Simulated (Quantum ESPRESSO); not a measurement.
# BaTiO3 (Pm-3m): zone-centre phonons

Which modes does BaTiO3 (Pm-3m) have at the zone centre?

Calculated with Quantum ESPRESSO 7.5; DFT LDA, scalar-relativistic, plane waves, PseudoDojo norm-conserving pseudopotentials.

This is a report of a sequence of runs, with most program output left out.

### Step 1. The starting structure

It takes space group Pm-3m (No. 221, cubic). The conventional cell has a = 4.006 Å, b = 4.006 Å, c = 4.006 Å, α = 90.00°, β = 90.00°, γ = 90.00°. Ba has 12 O at 2.83 Å nearest. Nearest to Ti lie 6 O at 2.00 Å. Nearest to O lie 2 Ti at 2.00 Å and 4 Ba at 2.83 Å. Farther neighbours and most contacts between anions are not listed.

### Step 2. A first look

A cheap run with smearing and empty bands tells whether the crystal has a gap, which decides between fixed occupations and smearing later on.

probe.in reads:

```
&CONTROL
  calculation = 'scf'
  prefix      = 'x'
  outdir      = './tmp'
  pseudo_dir  = './pseudo'
  tprnfor     = .true.
  tstress     = .true.
  verbosity   = 'high'
/
&SYSTEM
  ibrav       = 0
  nat         = 5
  ntyp        = 3
  ecutwfc     = 92.0
  occupations = 'smearing'
  smearing    = 'gaussian'
  degauss     = 0.01
/
&ELECTRONS
  conv_thr         = 1.0d-07
  mixing_beta      = 0.7
  electron_maxstep = 100
/
ATOMIC_SPECIES
 Ba    137.3270  Ba.upf
 Ti     47.8670  Ti.upf
 O      15.9990  O.upf
CELL_PARAMETERS angstrom
     4.006000000    0.000000000    0.000000000
     0.000000000    4.006000000    0.000000000
     0.000000000    0.000000000    4.006000000
ATOMIC_POSITIONS crystal
 Ba     0.500000000   0.500000000   0.500000000
 Ti     0.000000000   0.000000000   0.000000000
 O      0.500000000   0.000000000   0.000000000
 O      0.000000000   0.500000000   0.000000000
 O      0.000000000   0.000000000   0.500000000
K_POINTS automatic
 4 4 4 0 0 0
```

Launch:

```console
OMP_NUM_THREADS=1 mpirun -n 4 pw.x -nk 4 -in probe.in > probe.out
```

Run time: 11 s. Hardware: 4 MPI ranks of Arm Neoverse V1, shared host.

Numbers from this step:

| Property | Result |
| --- | --- |
| volume per atom | 12.86 Å³ |
| pressure | -8.926 GPa |
| gap on the k-mesh | 1.696 eV |

A gap of 1.7 eV opens on this mesh, so the crystal is taken as an insulator; the start stands at -8.9 GPa.

### Step 3. Relaxation

The relaxation runs at a cutoff a fifth above that of the response, since stress converges more slowly with the basis than frequencies do. Forces and stress are brought to rest with tight thresholds.

relax.in reads:

```
&CONTROL
  calculation   = 'vc-relax'
  prefix        = 'x'
  outdir        = './tmp'
  pseudo_dir    = './pseudo'
  tprnfor       = .true.
  tstress       = .true.
  forc_conv_thr = 2.0d-05
  etot_conv_thr = 1.0d-07
  nstep         = 40
/
&SYSTEM
  ibrav       = 0
  nat         = 5
  ntyp        = 3
  ecutwfc     = 110
  occupations = 'fixed'
  nbnd        = 22
/
&ELECTRONS
  conv_thr         = 1.0d-11
  mixing_beta      = 0.7
  electron_maxstep = 100
/
&IONS
/
&CELL
  press_conv_thr = 0.2
/
ATOMIC_SPECIES
 Ba    137.3270  Ba.upf
 Ti     47.8670  Ti.upf
 O      15.9990  O.upf
CELL_PARAMETERS angstrom
     4.006000000    0.000000000    0.000000000
     0.000000000    4.006000000    0.000000000
     0.000000000    0.000000000    4.006000000
ATOMIC_POSITIONS crystal
 Ba     0.500000000   0.500000000   0.500000000
 Ti     0.000000000   0.000000000   0.000000000
 O      0.500000000   0.000000000   0.000000000
 O      0.000000000   0.500000000   0.000000000
 O      0.000000000   0.000000000   0.500000000
K_POINTS automatic
 6 6 6 0 0 0
```

Launch:

```console
OMP_NUM_THREADS=1 mpirun -n 4 pw.x -nk 4 -in relax.in > relax.out
```

It took 3.4 min on 4 MPI ranks; 14 min of CPU time.

Relaxation path:

```csv
step,energy less that of the first step (eV),largest force (eV/Å),pressure (GPa),volume (Å³)
1,0.0000,0.0000,-8.96,64.29
2,-0.0935,0.0000,-1.05,61.39
3,-0.0946,0.0000,0.10,61.03
4,-0.0946,0.0000,0.00,61.06
5,-0.0946,0.0000,0.00,61.06
6,-0.0946,0.0000,0.00,61.06
```

```
conventional cell, symmetrised  before  after  change
                         a (Å)   4.006  3.938  -1.7 %
                         b (Å)   4.006  3.938  -1.7 %
                         c (Å)   4.006  3.938  -1.7 %
              volume (Å³/atom)   12.86  12.21  -5.0 %
```

The last row of the table of steps is pw.x's closing run on a basis chosen anew for the final cell, so its energy can jump.

Numbers from this step:

| Property | Result |
| --- | --- |
| volume per atom | 12.21 Å³ |
| pressure | 0 GPa |
| gap on the k-mesh | 1.812 eV |

The volume changes by -5.0 % from the cell with which this run began.

### Step 4. Ground state

The response is built on this ground state, so it is converged far tighter than an energy would need. With a gap, occupations are fixed, which also allows the response to an electric field.

scf.in reads:

```
&CONTROL
  calculation = 'scf'
  prefix      = 'x'
  outdir      = './tmp'
  pseudo_dir  = './pseudo'
  tprnfor     = .true.
  tstress     = .true.
/
&SYSTEM
  ibrav       = 0
  nat         = 5
  ntyp        = 3
  ecutwfc     = 92.0
  occupations = 'fixed'
  nbnd        = 22
/
&ELECTRONS
  conv_thr         = 1.0d-12
  mixing_beta      = 0.7
  electron_maxstep = 100
/
ATOMIC_SPECIES
 Ba    137.3270  Ba.upf
 Ti     47.8670  Ti.upf
 O      15.9990  O.upf
CELL_PARAMETERS angstrom
     3.937824823    0.000000000    0.000000000
     0.000000000    3.937824823    0.000000000
     0.000000000    0.000000000    3.937824823
ATOMIC_POSITIONS crystal
 Ba     0.500000000   0.500000000   0.500000000
 Ti     0.000000000   0.000000000   0.000000000
 O      0.500000000   0.000000000   0.000000000
 O      0.000000000   0.500000000   0.000000000
 O      0.000000000   0.000000000   0.500000000
K_POINTS automatic
 8 8 8 0 0 0
```

Launch:

```console
OMP_NUM_THREADS=1 mpirun -n 4 pw.x -nk 4 -in scf.in > scf.out
```

Elapsed: 56 s, on 4 MPI ranks.

This step gave:

```
pressure          : -0.003000 GPa
gap on the k-mesh : 1.813 eV
```

The cell stands at -0.0030 GPa, close enough for phonons.

### Step 5. Zone-centre response

At q = 0 one unit cell holds all displacements; symmetry groups them into irreducible representations that are solved one by one. The response to a field gives ε∞ and the Born charges, which polar modes need.

ph.in reads:

```
phonons
&INPUTPH
  prefix = 'x'
  outdir = './tmp'
  fildyn = 'g.dyn'
  tr2_ph = 1.0d-18
  epsil  = .true.
/
0.000000000000 0.000000000000 0.000000000000
```

Launch:

```console
OMP_NUM_THREADS=1 mpirun -n 4 ph.x -nk 4 -in ph.in > ph.out
```

The job ended after 23 min (4 MPI ranks).

Numbers from this step:

- miss of the charge sum rule: 0.001730 e
- largest acoustic frequency at the zone centre before the sum rule: -0.46 cm⁻¹
- highest optical zone-centre mode (no LO-TO term): 480.2 cm⁻¹
- lowest optical zone-centre mode: -152.8 cm⁻¹
- mean high-frequency dielectric constant: 6.655
- largest Born charge in size (third of the trace): 7.331 e

Born charge (rows field, columns displacement), before the sum rule (e), principal values of the symmetric part by kind of site:

```csv
atom,atoms with these values,low,middle,high,mean
Ba1,1,2.77,2.77,2.77,2.77
Ti2,1,7.33,7.33,7.33,7.33
O3,3,-5.76,-2.17,-2.17,-3.37
```

In full for O3:

```
-5.76  0.00  0.00
 0.00 -2.17  0.00
 0.00  0.00 -2.17
```

High-frequency dielectric tensor:

```
6.65 0.00 0.00
0.00 6.65 0.00
0.00 0.00 6.65
```

The acoustic modes at Γ come out as far as 0.5 cm⁻¹ from zero, where they should vanish, a small numerical error; the Born charges miss their sum rule by 0.0017 e, which is good. The lowest optical mode is imaginary, 153i cm⁻¹, an instability at this level and on this k mesh.

### Step 6. Zone-centre analysis

A rigid shift of the crystal must cost nothing, but grids and finite bases break this; the acoustic sum rule is imposed before the matrix is diagonalised again. With Born charges the intensities follow; a static dielectric tensor has no meaning with imaginary modes.

dynmat.in reads:

```
&INPUT
  fildyn = 'g.dyn'
  asr    = 'simple'
  fileig = 'dynmat.eig'
  lperm  = .true.
/
```

Launch:

```console
dynmat.x -in dynmat.in > dynmat.out
```

It took 0.46 s on 1 thread.

Unit eigenvectors of the mass-weighted matrix after the sum rule; no LO-TO term. Modes at Γ, with each element's share of the kinetic energy (negative means imaginary):

```csv
mode,frequency (cm⁻¹),Ba %,Ti %,O %
1,-152.8,0,46,54
2,-152.8,0,46,54
3,-152.8,0,46,54
4,0.0,59,21,21
5,0.0,59,21,21
6,0.0,59,21,21
7,183.7,41,31,28
8,183.7,41,31,28
9,183.7,41,31,28
10,288.7,0,0,100
11,288.7,0,0,100
12,288.7,0,0,100
13,480.2,0,2,98
14,480.2,0,2,98
15,480.2,0,2,98
```

Displacements in mode 2 (-152.8 cm⁻¹), the largest set to 1:
```
Ba1  0.00  0.00  0.01
Ti2 -0.09 -0.17  0.70
O3   0.13  0.14 -0.59
O4   0.08  0.24 -0.59
O5   0.08  0.14 -1.00
```

Displacements in mode 13 (480.2 cm⁻¹), the largest set to 1:
```
Ba1  0.00 -0.01  0.00
Ti2  0.00  0.11  0.00
O3  -0.04 -0.65  0.00
O4   0.03  1.00  0.00
O5   0.03 -0.65  0.00
```

Degenerate modes summed, no LO-TO term; imaginary modes left out. Infrared lines, with heights relative to the strongest:

```
position (cm⁻¹)  lines merged  IR intensity, relative
            184             3                      61
            289             3                     0.0
            480             3                     100
```

The rule moves no optical mode by more than 0.1 cm⁻¹.

### Step 7. Sum rules set otherwise (asr crystal)

The rule can be imposed in more than one way; the choices should agree where the raw error is small.

dynmat.in reads:

```
&INPUT
  fildyn = 'g.dyn'
  asr    = 'crystal'
  fileig = 'dynmat.eig'
  lperm  = .true.
/
```

Launch:

```console
dynmat.x -in dynmat.in > dynmat.out
```

Run time: 0.46 s. Hardware: 1 thread.

Read from the output:

* highest optical zone-centre mode (no LO-TO term): 480.3 cm⁻¹

Zone-centre frequencies as printed; negative means imaginary. Modes:

| mode | frequency (cm⁻¹) |
| --- | --- |
| 1 | -152.8 |
| 2 | -152.8 |
| 3 | -152.8 |
| 4 | 0 |
| 5 | 0 |
| 6 | 0 |
| 7 | 183.7 |
| 8 | 183.7 |
| 9 | 183.7 |
| 10 | 288.6 |
| 11 | 288.6 |
| 12 | 288.6 |
| 13 | 480.3 |
| 14 | 480.3 |
| 15 | 480.3 |

Against the first rule no mode moves by more than 0.1 cm⁻¹.

### Step 8. Sum rules set otherwise: a sum rule for molecules or wires on a crystal

This rule also removes rotations, which suits molecules and not a crystal; it is tried to see the harm.

dynmat.in reads:

```
&INPUT
  fildyn = 'g.dyn'
  asr    = 'zero-dim'
  fileig = 'dynmat.eig'
  lperm  = .true.
/
```

Launch:

```console
dynmat.x -in dynmat.in > dynmat.out
```

It took 0.46 s on 1 thread.

The program raised no error, yet the settings are not those of a careful run.

The fault: a sum rule for molecules or wires on a crystal; 3 optical modes are projected out to zero frequency, as if they were rotations.

For a crystal the rule has to be 'simple' or 'crystal'.

Zone-centre frequencies as printed; negative means imaginary. Modes:

| mode | frequency (cm⁻¹) |
| --- | --- |
| 1 | -155.4 |
| 2 | -155.4 |
| 3 | -152.8 |
| 4 | 0 |
| 5 | 0 |
| 6 | 0 |
| 7 | 0 |
| 8 | 0 |
| 9 | 0 |
| 10 | 183.7 |
| 11 | 281 |
| 12 | 281 |
| 13 | 419.8 |
| 14 | 419.8 |
| 15 | 480.3 |

### Step 9. Modes along a direction of q (1 0 0)

A longitudinal polar mode sets up a macroscopic field that stiffens it; the term hangs on the direction from which q goes to zero.

dynmat.in reads:

```
&INPUT
  fildyn = 'g.dyn'
  asr    = 'simple'
  fileig = 'dynmat.eig'
  q(1)   = 1.0
  q(2)   = 0.0
  q(3)   = 0.0
/
```

Launch:

```console
dynmat.x -in dynmat.in > dynmat.out
```

Elapsed: 0.46 s, on 1 thread.

This step gave:

```
highest mode moved by the LO-TO term : 680.7 cm⁻¹
```

Zone-centre frequencies as printed; negative means imaginary. Modes:

```
mode  frequency (cm⁻¹)
   1            -152.8
   2            -152.8
   3                 0
   4                 0
   5                 0
   6             179.2
   7             183.7
   8             183.7
   9             288.7
  10             288.7
  11             288.7
  12             459.1
  13             480.2
  14             480.2
  15             680.7
```

The field moves 3 modes; the highest of them now lies at 681 cm⁻¹, where the highest that moved away lay at 480.

### Step 10. What came out

```json
{"space group after relaxation": "Pm-3m", "volume per atom": "12.2 Å³", "gap on the k-mesh": "1.81 eV", "highest optical zone-centre mode (no LO-TO term)": "480.2 cm⁻¹", "lowest optical zone-centre mode": "-152.8 cm⁻¹", "highest mode moved by the LO-TO term": "680.7 cm⁻¹", "mean high-frequency dielectric constant": "6.65", "largest Born charge in size (third of the trace)": "7.33 e", "imaginary optical modes at the zone centre (no q mesh in this session)": "yes"}
```

What this shows: At the LDA level the optical modes of BaTiO3 (Pm-3m) at the zone centre (no LO-TO term) run from 153i to 480 cm⁻¹, so the structure is a saddle point, with 3 modes beyond 10i cm⁻¹ there. Along the directions run, the highest mode that the macroscopic field moves lies at 681 cm⁻¹. Of the 12 optical modes, 9 are infrared active alone and 3 are silent. These are harmonic frequencies at zero temperature: anharmonic shifts and linewidths and thermal expansion are left out. Spin-orbit coupling is left out, which can matter for the heavy elements here. The published file for Ba has no f projectors, which tends to make oxide cells too large.

[Host names and launcher messages were left out of these logs when they were recorded.]

[Logs are printed without paths, hosts, clocks, repeated set-up lines and the standing remarks that a program may print on its own settings, such as how far it seeks lower states.]

[Hosts, paths, dates, database ids (printed as entryN), source tags and the programs' standing remarks are cut or masked in the printed files.]
